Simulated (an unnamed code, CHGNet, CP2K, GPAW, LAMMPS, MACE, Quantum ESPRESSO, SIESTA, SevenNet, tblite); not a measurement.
**Water on Al(111) at 330 K (96 atoms) in tblite**

How near does tblite come to plane waves for water on Al(111) at 330 K (96 atoms)?

Program: tblite 0.8.0. Level of theory: the method is named at each step. Results are calculated unless marked as measured.

### Step 1. Starting point

The cell holds 96 atoms: 36 Al, 20 O and 40 H. Its edges and angles: a = 8.591 Å, b = 9.920 Å, c = 23.017 Å, α = 90.0°, β = 90.0°, γ = 90.0°. It derives from Al (Al(111), 3 layers of 3 x 4 atoms, a = 4.05 A). 20 H2O placed at random, at 0.997 g/cm³, on a fixed slab of Al(111), 3 layers of 3 x 4 atoms, a = 4.05 Å, under 10 Å of vacuum; overlaps pushed apart, then 10 ps at 400 K with 12-6 metals of Heinz, Vaia, Farmer and Naik (J. Phys. Chem. C 112, 17281 (2008)); SPC/E water (Berendsen, Grigera and Straatsma, J. Phys. Chem. 91, 6269 (1987)). Snapshot after 20 ps at 330 K and fixed volume. Regions: solid, 36 atoms (36 Al); liquid, 60 atoms (20 O and 40 H). Vacuum lies along c.

The yardstick, on the same geometry:

* method: Kohn-Sham DFT, PBE, PAW, plane waves (unnamed code); cutoff 420 eV, Γ point, fermi-dirac smearing of 0.05 eV; PAW set soft_2
* r.m.s. force component: 0.4285 eV/Å
* longest force: 1.484 eV/Å
* spacing of highest filled and lowest empty level: 0.3318 eV
* SCF cycles: 11
* time: 32 s on 4 threads of Arm Neoverse N1, shared host
* CPU time: 2 min

### Step 2. GFN1-xTB

Method: GFN1-xTB tight binding, diagonalisation.

The input, run.py:

```python
import numpy as np
from ase.io import read
from tblite.ase import TBLite

atoms = read("structure.xyz")
atoms.calc = TBLite(method="GFN1-xTB", electronic_temperature=580, accuracy=1.0, max_iterations=250, mixer_damping=0.1, verbosity=1)
energy = atoms.get_potential_energy()
forces = atoms.get_forces()
print(f"energy {energy:.6f} eV")
print("forces (eV/A)")
for i, (a, f) in enumerate(zip(atoms, forces)):
    print(f"{i:4d} {a.symbol:2s} {f[0]:10.5f} {f[1]:10.5f} {f[2]:10.5f}")
print("charges (e)")
print(np.array2string(atoms.get_charges(), precision=4, suppress_small=True, max_line_width=110, threshold=100000))
```

The input, structure.xyz:

```xyz
96
Lattice="8.59135 0.00000 0.00000 0.00000 9.92043 0.00000 0.00000 0.00000 23.01741" Properties=species:S:1:pos:R:3 pbc="T T T"
Al 1.43192 0.82667 0.00000
Al 4.29568 0.82667 0.00000
Al 7.15952 0.82667 0.00000
Al 0.00000 3.30678 0.00000
Al 2.86384 3.30678 0.00000
Al 5.72760 3.30678 0.00000
Al 1.43192 5.78688 0.00000
Al 4.29568 5.78688 0.00000
Al 7.15952 5.78688 0.00000
Al 0.00000 8.26699 0.00000
Al 2.86384 8.26699 0.00000
Al 5.72760 8.26699 0.00000
Al 0.00000 1.65344 2.33834
Al 2.86384 1.65344 2.33834
Al 5.72760 1.65344 2.33834
Al 1.43192 4.13345 2.33834
Al 4.29568 4.13345 2.33834
Al 7.15952 4.13345 2.33834
Al 0.00000 6.61355 2.33834
Al 2.86384 6.61355 2.33834
Al 5.72760 6.61355 2.33834
Al 1.43192 9.09366 2.33834
Al 4.29568 9.09366 2.33834
Al 7.15952 9.09366 2.33834
Al 0.00000 0.00000 4.67645
Al 2.86384 0.00000 4.67645
Al 5.72760 0.00000 4.67645
Al 1.43192 2.48011 4.67645
Al 4.29568 2.48011 4.67645
Al 7.15952 2.48011 4.67645
Al 0.00000 4.96021 4.67645
Al 2.86384 4.96021 4.67645
Al 5.72760 4.96021 4.67645
Al 1.43192 7.44032 4.67645
Al 4.29568 7.44032 4.67645
Al 7.15952 7.44032 4.67645
O 6.28973 3.51560 12.14445
H 5.71729 3.75905 11.36162
H 5.79435 3.70677 12.99195
O 2.57655 2.08210 11.56648
H 3.37631 2.53209 11.16920
H 1.99723 2.76463 12.01233
O 0.18918 7.08418 10.89782
H 0.18574 6.23390 11.42400
H 0.61514 6.92347 10.00751
O 3.40260 6.18578 9.92235
H 3.50287 6.57953 9.00855
H 3.97204 6.69381 10.56844
O 3.57684 9.90317 9.87815
H 2.97845 0.62439 10.35806
H 4.48958 0.00962 10.28579
O 0.72743 7.76889 7.81349
H 0.21977 7.18408 7.18074
H 0.15696 8.54576 8.08003
O 5.98456 0.88966 7.37271
H 5.87829 9.83819 7.58286
[... 36 atom lines left out ...]
H 6.07975 8.16402 9.06748
O 0.33068 9.81508 11.31283
H 0.34872 8.81708 11.25114
H 1.26413 0.23928 11.41226
```

Command:

```console
$ OMP_NUM_THREADS=1 python run.py > output.txt
```

What it wrote:

```text
------------------------------------------------------------
  cycle        total energy    energy error   density error
------------------------------------------------------------
      1     -159.0380452306  -1.5937702E+02   4.7585678E-01
      2     -159.5903395720  -5.5229434E-01   4.2239820E-01
      3     -126.6056158080   3.2984724E+01   3.3742274E-01
      4     -159.9018832710  -3.3296267E+01   9.1218687E-02
      5     -160.4099991446  -5.0811587E-01   6.3740878E-02
      6     -160.3005953416   1.0940380E-01   5.7336058E-02
      7     -159.7480588068   5.5253653E-01   3.6585612E-02
      8     -160.0134251329  -2.6536633E-01   3.2353098E-02
      9     -160.1546832451  -1.4125811E-01   2.5010106E-02
     10     -160.4210867185  -2.6640347E-01   8.4268089E-03
     11     -160.4313418743  -1.0255156E-02   6.7769436E-03
     12     -160.4340385667  -2.6966924E-03   5.3060347E-03
     13     -160.4356183955  -1.5798288E-03   4.7245297E-03
     14     -160.4383181668  -2.6997713E-03   3.4901412E-03
     15     -160.4392972722  -9.7910542E-04   3.0852302E-03
     16     -160.4398750198  -5.7774767E-04   2.7981773E-03
     17     -160.4405275703  -6.5255044E-04   2.4611650E-03
     18     -160.4424247960  -1.8972257E-03   1.0946052E-03
     19     -160.4427863712  -3.6157525E-04   5.7112981E-04
     20     -160.4428749774  -8.8606159E-05   2.6146971E-04
     21     -160.4428912368  -1.6259436E-05   2.0571236E-04
     22     -160.4429031771  -1.1940259E-05   7.8418534E-05
     23     -160.4429050468  -1.8696710E-06   3.4189119E-05
     24     -160.4429044501   5.9660988E-07   4.7014227E-05
     25     -160.4429053732  -9.2307539E-07   7.4645125E-06
------------------------------------------------------------
energy -4365.873833 eV
forces (eV/A)
   0 Al    0.04239    0.01505   -0.17610
   1 Al    0.00097    0.03077   -0.26740
   2 Al   -0.00623   -0.00685   -0.25671
   3 Al    0.01791    0.02680   -0.21752
   4 Al   -0.04439    0.00870   -0.22229
   5 Al    0.03183    0.01581   -0.22542
   6 Al    0.03307    0.05059   -0.26450
   7 Al    0.01809    0.05687   -0.24395
   8 Al   -0.04585    0.03454   -0.23072
   9 Al   -0.00096    0.04332   -0.29866
  10 Al   -0.03864    0.04807   -0.27713
  11 Al    0.04265    0.02954   -0.28996
  12 Al    0.00603    0.02968    0.08817
  13 Al    0.07489   -0.02841    0.01000
  14 Al   -0.04545   -0.01088    0.06367
  15 Al   -0.00865    0.02036    0.02944
  16 Al   -0.01152   -0.00023    0.06605
  17 Al   -0.00117   -0.02950    0.03779
  18 Al    0.07319    0.02764   -0.01930
  19 Al   -0.04199    0.00095   -0.01148
  20 Al   -0.00548    0.03591    0.02538
  21 Al   -0.06142   -0.03692   -0.00309
  22 Al   -0.01146    0.07350    0.02735
  23 Al    0.01896   -0.02785    0.00173
[...]
88 H     1.09192    0.43735   -0.57564
  89 H    -0.21344   -0.52583    1.10186
  90 O     0.06922   -0.00494    0.78672
  91 H     0.83236    0.03534    0.40724
  92 H    -0.54920    0.02560   -0.72661
  93 O     1.40539   -0.36860   -0.11378
  94 H     0.21859    1.19589    0.07597
  95 H    -1.30639   -0.58554   -0.07212
charges (e)
[-0.0226 -0.0254 -0.0225 -0.0198 -0.0208 -0.0241 -0.0318 -0.0181 -0.0255 -0.0257 -0.0254 -0.0265  0.0283
  0.0224  0.0219  0.0298  0.0299  0.0234  0.0358  0.0337  0.0315  0.0384  0.0316  0.0258 -0.0288 -0.0321
  0.0136 -0.0212  0.023   0.0088 -0.0249 -0.032  -0.0208 -0.043  -0.0634 -0.0137 -0.6824  0.3563  0.3403
 -0.7203  0.3498  0.3411 -0.6707  0.3515  0.3534 -0.7192  0.3603  0.3288 -0.6899  0.3415  0.3527 -0.6557
  0.3284  0.3303 -0.6859  0.3677  0.3729 -0.6977  0.3436  0.3648 -0.7078  0.3424  0.3493 -0.6821  0.3498
  0.3585 -0.6797  0.368   0.3578 -0.6571  0.3721  0.2634 -0.6614  0.3617  0.3469 -0.6589  0.3366  0.3451
 -0.6659  0.3212  0.364  -0.6642  0.2916  0.3625 -0.7238  0.3371  0.3485 -0.6911  0.3408  0.3359 -0.6935
  0.3837  0.3601 -0.6987  0.3551  0.3405]
```

Hardware: 1 thread of Arm Neoverse N1, shared host.

Banners, paths, timers and routine set-up lines are dropped from the logs unmarked, and long logs keep their key lines alone; longer cuts are marked.

Against the reference:

```
r.m.s. force component                  : 0.5159 eV/Å
r.m.s. difference of force components   : 368.6 meV/Å
longest difference of force vectors     : 1221 meV/Å
force difference over r.m.s. force      : 86.01 %
slope of forces against the reference's : 0.8546
correlation of force components         : 0.7099
```

Length of the force difference by element (eV/Å):

| element | atoms | mean | most |
| --- | --- | --- | --- |
| Al | 36 | 0.58 | 1.2 |
| H | 40 | 0.51 | 1.1 |
| O | 20 | 0.66 | 1.2 |

The surroundings of H39, which bears the longest force, nearest first, numbered as they follow in the input and with coordinates relative to it.

| atom | x | y | z | distance (Å) | bonds | Mulliken charge (e) | Fx | Fy | Fz (eV/Å) |
| --- | --- | --- | --- | --- | --- | --- | --- | --- | --- |
| H39 | 0.00 | 0.00 | 0.00 | 0.00 | 1 | 0.34 | 0.68 | -0.27 | -1.65 |
| O37 | 0.50 | -0.19 | -0.85 | 1.00 | 2 | -0.68 | -0.94 | 0.54 | 0.63 |
| H38 | -0.08 | 0.05 | -1.63 | 1.63 | 1 | 0.36 | 0.32 | -0.28 | 0.95 |
| H86 | 0.44 | -2.00 | -1.40 | 2.48 | 1 | 0.34 | 0.48 | -1.14 | -0.52 |
| H89 | 2.40 | 0.05 | -1.32 | 2.74 | 1 | 0.34 | 1.09 | 0.44 | -0.58 |
| O64 | -1.43 | -0.22 | -2.83 | 3.18 | 2 | -0.68 | 0.08 | 0.50 | -1.04 |
| H41 | -2.42 | -1.17 | -1.82 | 3.25 | 1 | 0.35 | -1.06 | -0.26 | 0.46 |
| O85 | 0.59 | -2.88 | -1.85 | 3.47 | 2 | -0.72 | 0.27 | 0.52 | 0.38 |
| H66 | -2.02 | 0.58 | -2.91 | 3.59 | 1 | 0.36 | 0.72 | -0.63 | -0.32 |
| O88 | 3.31 | 0.37 | -1.58 | 3.68 | 2 | -0.69 | -0.97 | 0.26 | -0.60 |

Atoms are counted from 1 here, from 0 in the log.

Forces lie 86 % from the reference's.

### Step 3. Results

| Item | Value |
| --- | --- |
| force difference from the reference | tblite GFN1-xTB, 86 % |

In words: Tight binding differs by 86 % (tblite GFN1-xTB); it is another model, with fitted parameters of its own, and the xTB methods hold dispersion. Periodic xTB results under one method name differ between programs and library versions. The network of contacts between molecules at the start is that of the classical potential that made the cell, and needn't be the one that DFT or experiment would give. The reference's PBE has no dispersion term, which matters for the binding between molecules or layers. The electronic-structure runs sample only Γ, in a cell whose shortest periodic width is 9 Å.

[Also dropped from logs without a mark: logging warnings of Python, and SIESTA's first energy breakdown and zero terms.]

[Logs are printed without paths, hosts, clocks, repeated set-up lines and the standing remarks that a program may print on its own settings, such as how far it seeks lower states.]

[Hosts, paths, dates, database ids (printed as entryN), source tags and the programs' standing remarks are cut or masked in the printed files.]

[This study's Quantum ESPRESSO runs used version 7.5.]
